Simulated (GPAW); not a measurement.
## Ag2O3 (Pn-3m): the Ag L₃ absorption edge

What does one-electron theory with a core hole give for the Ag L₃ edge of Ag2O3 (Pn-3m)?

Calculated with GPAW 26.7.0; X-ray absorption from dipole matrix elements to empty bands, plane-wave PAW RPBE.

### 1. Starting point

It takes space group Pn-3m (No. 224, cubic). The conventional cell has a = 4.904 Å, b = 4.904 Å, c = 4.904 Å, α = 90.00°, β = 90.00°, γ = 90.00°. Ag has 6 O at 2.12 Å nearest. Nearest to O lie 4 Ag at 2.12 Å. Farther neighbours and most contacts between anions are not listed.

Structure file:

```xyz
10
Lattice="4.9040 0.0000 0.0000 0.0000 4.9040 0.0000 0.0000 0.0000 4.9040" Properties=species:S:1:pos:R:3 pbc="T T T"
Ag    3.6780    1.2260    3.6780
Ag    3.6780    3.6780    1.2260
Ag    1.2260    3.6780    3.6780
Ag    1.2260    1.2260    1.2260
O     0.0000    0.0000    2.4520
O     0.0000    2.4520    2.4520
O     2.4520    2.4520    0.0000
O     0.0000    2.4520    0.0000
O     2.4520    0.0000    2.4520
O     2.4520    0.0000    0.0000
```

### 2. Ground state of the crystal

A plain self-consistent run shows whether there is a gap, which decides the set-up of the core-hole run.

Input file scf.py:

```python
import numpy as np
from ase import Atoms
from ase.parallel import parprint, paropen
from gpaw import GPAW, PW, FermiDirac, Mixer, MixerDif, setup_paths
from gpaw.test import gen
setup_paths.insert(0, '.')
gen('Ag', name='nch2p', xcname='RPBE', corehole=(2, 1, 0), write_xml=True)
from gpaw.mpi import world
world.barrier()

atoms = Atoms('Ag4O6',
    cell=[[4.904, 0, 0],
     [0, 4.904, 0],
     [0, 0, 4.904]],
    scaled_positions=[[0.75, 0.25, 0.75],
     [0.75, 0.75, 0.25],
     [0.25, 0.75, 0.75],
     [0.25, 0.25, 0.25],
     [0, 0, 0.5],
     [0, 0.5, 0.5],
     [0.5, 0.5, 0],
     [0, 0.5, 0],
     [0.5, 0, 0.5],
     [0.5, 0, 0]],
    pbc=True)
atoms.calc = calc = GPAW(legacy_gpaw=True, mode=PW(500, force_complex_dtype=True), xc='RPBE', setups={0: 'nch2p'},
    kpts={'size': (5, 5, 5), 'gamma': True}, occupations=FermiDirac(0.05),
    charge=0, mixer=Mixer(0.1, 5, 50), maxiter=150,
    convergence={'density': 0.0001, 'eigenstates': 1e-6}, txt='scf.txt')
energy = atoms.get_potential_energy() + calc.get_reference_energy()
ef = calc.get_fermi_level()
out = dict(energy=energy, fermi=ef, forces=atoms.get_forces().tolist())
parprint(f'all-electron energy {energy:.4f} eV, Fermi level {ef:.4f} eV')
ev = np.array([[calc.get_eigenvalues(k, s) for k in range(len(calc.get_ibz_k_points()))] for s in range(calc.get_number_of_spins())])
out['homo'], out['lumo'], out['counts'] = ev[ev < ef].max(), ev[ev > ef].min(), sorted(set((ev < ef).sum((0, 2)).tolist()))
out['filled'] = (ev[:, 0] < ef).sum(1).tolist()
import json
with paropen('out.json', 'w') as f:
    json.dump(out, f)
```

Launch:

```
> OMP_NUM_THREADS=1 mpirun -n 2 gpaw python scf.py
```

Numbers of over 12 decimals in the logs are rounded to 6 here.

The log of the run:

```text
Input parameters:
  convergence: {density: 0.0001,
                eigenstates: 1e-06}
  kpts: {gamma: True,
         size: (5, 5, 5)}
  maxiter: 150
  mixer: {backend: pulay,
          beta: 0.1,
          method: separate,
          nmaxold: 5,
          weight: 50}
  mode: {ecut: 500.0,
         force_complex_dtype: True,
         name: pw}
  occupations: {fixmagmom: False,
                name: fermi-dirac,
                width: 0.05}
  setups: {0: nch2p}
  xc: RPBE

Initialize ...

[... PAW data sets ...]

Reference energy: -590683.215802  # eV

Spin-paired calculation

[... convergence settings ...]
Symmetries present (total): 6
  [... symmetry matrices ...]

125 k-points: 5 x 5 x 5 Monkhorst-Pack grid
19 k-points in the irreducible part of the Brillouin zone
       k-points in crystal coordinates                weights
   0:     0.00000000    0.00000000    0.00000000          1/125
   1:     0.20000000   -0.20000000    0.20000000          2/125
   2:     0.20000000    0.00000000    0.00000000          6/125
   3:     0.20000000    0.00000000    0.20000000          6/125
   4:     0.20000000    0.20000000    0.00000000          6/125
   5:     0.20000000    0.20000000    0.20000000          6/125
   6:     0.40000000   -0.40000000    0.40000000          2/125
   7:     0.40000000   -0.20000000    0.20000000          6/125
   8:     0.40000000   -0.20000000    0.40000000          6/125
   9:     0.40000000    0.00000000    0.00000000          6/125
          ...
  18:     0.40000000    0.40000000    0.40000000          6/125

Wave functions: Plane wave expansion
  Cutoff energy: 500.000 eV
  Number of coefficients (min, max): 2945, 3028
  Pulay-stress correction: 0.000000 eV/Ang^3 (de/decut=0.000000)
  Using FFTW library
  Wavefunction extrapolation:
    Improved wavefunction reuse through dual PAW basis

Occupation numbers: Fermi-Dirac:
  width: 0.0500  # eV

Eigensolver
   Davidson(niter=2)

Densities:
  Coarse grid: 27*27*27 grid
  Fine grid: 54*54*54 grid
  Total Charge: 0.000000

Density mixing:
  Method: separate
  Backend: pulay
  Linear mixing parameter: 0.1
  old densities: 5
  Width of damping distribution: 1.1
  Damping of long wavelength oscillations: 50

[... Hamiltonian set-up ...]
Number of atoms: 10
Number of atomic orbitals: 72
Number of bands in calculation: 67
Number of valence electrons: 104
Bands to converge: occupied

... initialized

Initializing position-dependent things.

Density initialized from atomic densities
Creating initial wave functions:
  67 bands from LCAO basis set

Positions:
   0 Ag     3.678000    1.226000    3.678000    ( 0.0000,  0.0000,  0.0000)
   1 Ag     3.678000    3.678000    1.226000    ( 0.0000,  0.0000,  0.0000)
   2 Ag     1.226000    3.678000    3.678000    ( 0.0000,  0.0000,  0.0000)
   3 Ag     1.226000    1.226000    1.226000    ( 0.0000,  0.0000,  0.0000)
   4 O      0.000000    0.000000    2.452000    ( 0.0000,  0.0000,  0.0000)
   5 O      0.000000    2.452000    2.452000    ( 0.0000,  0.0000,  0.0000)
   6 O      2.452000    2.452000    0.000000    ( 0.0000,  0.0000,  0.0000)
   7 O      0.000000    2.452000    0.000000    ( 0.0000,  0.0000,  0.0000)
   8 O      2.452000    0.000000    2.452000    ( 0.0000,  0.0000,  0.0000)
   9 O      2.452000    0.000000    0.000000    ( 0.0000,  0.0000,  0.0000)

Unit cell:
           periodic     x           y           z      points  spacing
  1. axis:    yes    4.904000    0.000000    0.000000    27     0.1816
  2. axis:    yes    0.000000    4.904000    0.000000    27     0.1816
  3. axis:    yes    0.000000    0.000000    4.904000    27     0.1816

  Lengths:   4.904000   4.904000   4.904000
  Angles:   90.000000  90.000000  90.000000

Effective grid spacing dv^(1/3) = 0.1816

iter:   1   -46.558048
iter:   2   -36.824379   -1.32  -1.11
iter:   3   -32.783697   -1.20  -1.28
iter:   4   -32.821600   -2.81  -1.65
iter:   5   -32.682423   -2.82  -1.69
iter:   6   -32.829743   -2.30  -2.31
iter:   7   -32.632570   -2.72  -2.17
iter:   8   -32.632299   -4.54  -3.06
iter:   9   -32.632109c  -5.83  -3.06
iter:  10   -32.632034c  -5.84  -3.08
iter:  11   -32.632183c  -7.10c -3.12
iter:  12   -32.632028c  -6.57c -3.11
iter:  13   -32.631518c  -5.02  -3.16
iter:  14   -32.631533c  -6.49c -3.56
iter:  15   -32.631554c  -6.18c -3.61
iter:  16   -32.631551c  -7.46c -3.88
iter:  17   -32.631557c  -6.90c -3.94
iter:  18   -32.631555c  -7.78c -4.23c

Converged after 18 iterations.

Dipole moment: (-0.000000, 0.000000, -0.000000) |e|*Ang

Energy contributions relative to reference atoms: (reference = -590683.215802)

Kinetic:        +65.431041
Potential:      -61.770663
External:        +0.000000
XC:             -36.956774
Entropy (-ST):   -0.076344
Local:           +0.703013
SIC:             +0.000000
--------------------------
Free energy:    -32.669726
Extrapolated:   -32.631555

Showing only first 2 kpts
 Kpt  Band  Eigenvalues  Occupancy
  0    50      7.21973    0.00001
  0    51      7.21973    0.00001
  0    52      7.21973    0.00001
  0    53      7.30269    0.00000

  1    50      6.27275    1.99749
  1    51      6.62452    0.82332
  1    52      6.62452    0.82332
  1    53      7.08915    0.00013

Fermi level: 6.60666

No gap
No difference between direct/indirect transitions

Forces in eV/Ang:
  0 Ag    0.00395   -0.00395    0.00395
  1 Ag    0.00395    0.00395   -0.00395
  2 Ag   -0.00395    0.00395    0.00395
  3 Ag   -0.00395   -0.00395   -0.00395
  4 O    -0.00000    0.00000    0.00000
  5 O     0.00000    0.00000   -0.00000
  6 O    -0.00000    0.00000    0.00000
  7 O    -0.00000   -0.00000   -0.00000
  8 O    -0.00000   -0.00000   -0.00000
  9 O     0.00000    0.00000   -0.00000
Scalar-relativistic atomic RPBE calculation for Ag (Silver, Z=47)
Core hole in 2p state (2p occupation: 6.0)
750 radial gridpoints.
|------------------------------------------------|
|------------------------------------------------|
[... the atom generator's iteration count ...]

Energy contributions:
-------------------------
Kinetic:    +5516.952289
XC:          -149.377003
Potential: -10681.760168
-------------------------
Total:      -5314.184882

state      eigenvalue         ekin         rmax
-----------------------------------------------
1s^2.0 :  -929.984018  1181.994871        0.020
2s^2.0 :  -136.967113   243.455155        0.114
2p^6.0 :  -122.931271   232.189939        0.091
3s^2.0 :   -25.110805    67.642131        0.333
3p^6.0 :   -20.486501    62.728516        0.326
3d^10.0:   -13.170189    56.529292        0.274
4s^2.0 :    -3.487796    16.890682        0.823
4p^6.0 :    -2.150668    13.978599        0.877
4d^10.0:    -0.271425     7.694836        1.037
5s^1.0 :    -0.157177     1.363003        2.504
5p^0.0 :    -0.027761     0.385498        4.103
-----------------------------------------------
(units: Bohr and Hartree)

Generating PAW setup
Kinetic energy of the core from tauc = 5489.78803949285
Cutoffs:
rc(s)=2.430
rc(p)=2.510
rc(d)=2.230
rc(vbar)=2.460
rc(comp)=2.370
rc(nct)=2.510

Kinetic energy of the core states: 5354.769330
Charge: 0.0
Core electrons: 30.0
Valence electrons: 17.0
Pseudo-core charge: 0.068829
Shape function alpha=1.780
Pseudo-electron charge 6.137399
state    eigenvalue         norm
--------------------------------
5s(1) :    -0.157177     1.049750
*s    :     0.842823
4p(6) :    -2.150668     0.097472
5p(0) :    -0.027761     1.000347
4d(10):    -0.271425     0.443399
*d    :     0.728575
--------------------------------

Diagonalizing with gridspacing h=0.050

state   all-electron     PAW
-------------------------------
5s:      -0.157177    -0.157304
4p:      -2.150668    -2.151182
4d:      -0.271425    -0.272244
*f:                    0.067859
-------------------------------
all-electron energy -590715.8474 eV, Fermi level 6.6067 eV
```

Run time: 60 s. Hardware: 2 MPI ranks of Arm Neoverse V2, shared host; peak memory 0.28 GiB.

The mesh shows no gap, so the system is treated as a metal and the core electron is put at the Fermi level (neutral cell).

### 3. Reference energy of the cell

The photon energy needs a difference of total energies, so the cell and mesh of the coming hole run are first run without a hole.

Edit scf.py of step 2 so:

```diff
@@ -26,3 +26,3 @@
 atoms.calc = calc = GPAW(legacy_gpaw=True, mode=PW(500, force_complex_dtype=True), xc='RPBE', setups={0: 'nch2p'},
-    kpts={'size': (5, 5, 5), 'gamma': True}, occupations=FermiDirac(0.05),
+    kpts={'size': (5, 5, 5), 'gamma': True}, occupations=FermiDirac(0.1),
     charge=0, mixer=Mixer(0.1, 5, 50), maxiter=150,
```

The log of the run:

```text
Input parameters:
  convergence: {density: 0.0001,
                eigenstates: 1e-06}
  kpts: {gamma: True,
         size: (5, 5, 5)}
  maxiter: 150
  mixer: {backend: pulay,
          beta: 0.1,
          method: separate,
          nmaxold: 5,
          weight: 50}
  mode: {ecut: 500.0,
         force_complex_dtype: True,
         name: pw}
  occupations: {fixmagmom: False,
                name: fermi-dirac,
[...]
*s    :     0.842823
4p(6) :    -2.150668     0.097472
5p(0) :    -0.027761     1.000347
4d(10):    -0.271425     0.443399
*d    :     0.728575
--------------------------------

Diagonalizing with gridspacing h=0.050

state   all-electron     PAW
-------------------------------
5s:      -0.157177    -0.157304
4p:      -2.150668    -2.151182
4d:      -0.271425    -0.272244
*f:                    0.067859
-------------------------------
all-electron energy -590715.8605 eV, Fermi level 6.6004 eV
[key lines of the parts left out:]
Converged after 14 iterations.
Dipole moment: (-0.000000, 0.000000, -0.000000) |e|*Ang
Free energy:    -32.770297
Fermi level: 6.60036
```

The job ended after 49 s (2 MPI ranks; peak memory 0.28 GiB).

Reference energy: -590715.860 eV with the cores included.

[end of part 1 of 2]

[Banner, clock and machine lines of the logs are left out without a mark of their own.]

[Logs are printed without paths, hosts, clocks, repeated set-up lines and the standing remarks that a program may print on its own settings, such as how far it seeks lower states.]

[Hosts, paths, dates, database ids (printed as entryN), source tags and the programs' standing remarks are cut or masked in the printed files.]

[Lists of maxima count a maximum above −3 eV only where it reaches 4 % of the highest in the window and stands out from its surroundings by 2 % of it (1.5 % where it reaches 55 %); shoulders and weaker maxima are passed over, and of the rest the first, up to two pre-edge ones and the few strongest are named.]
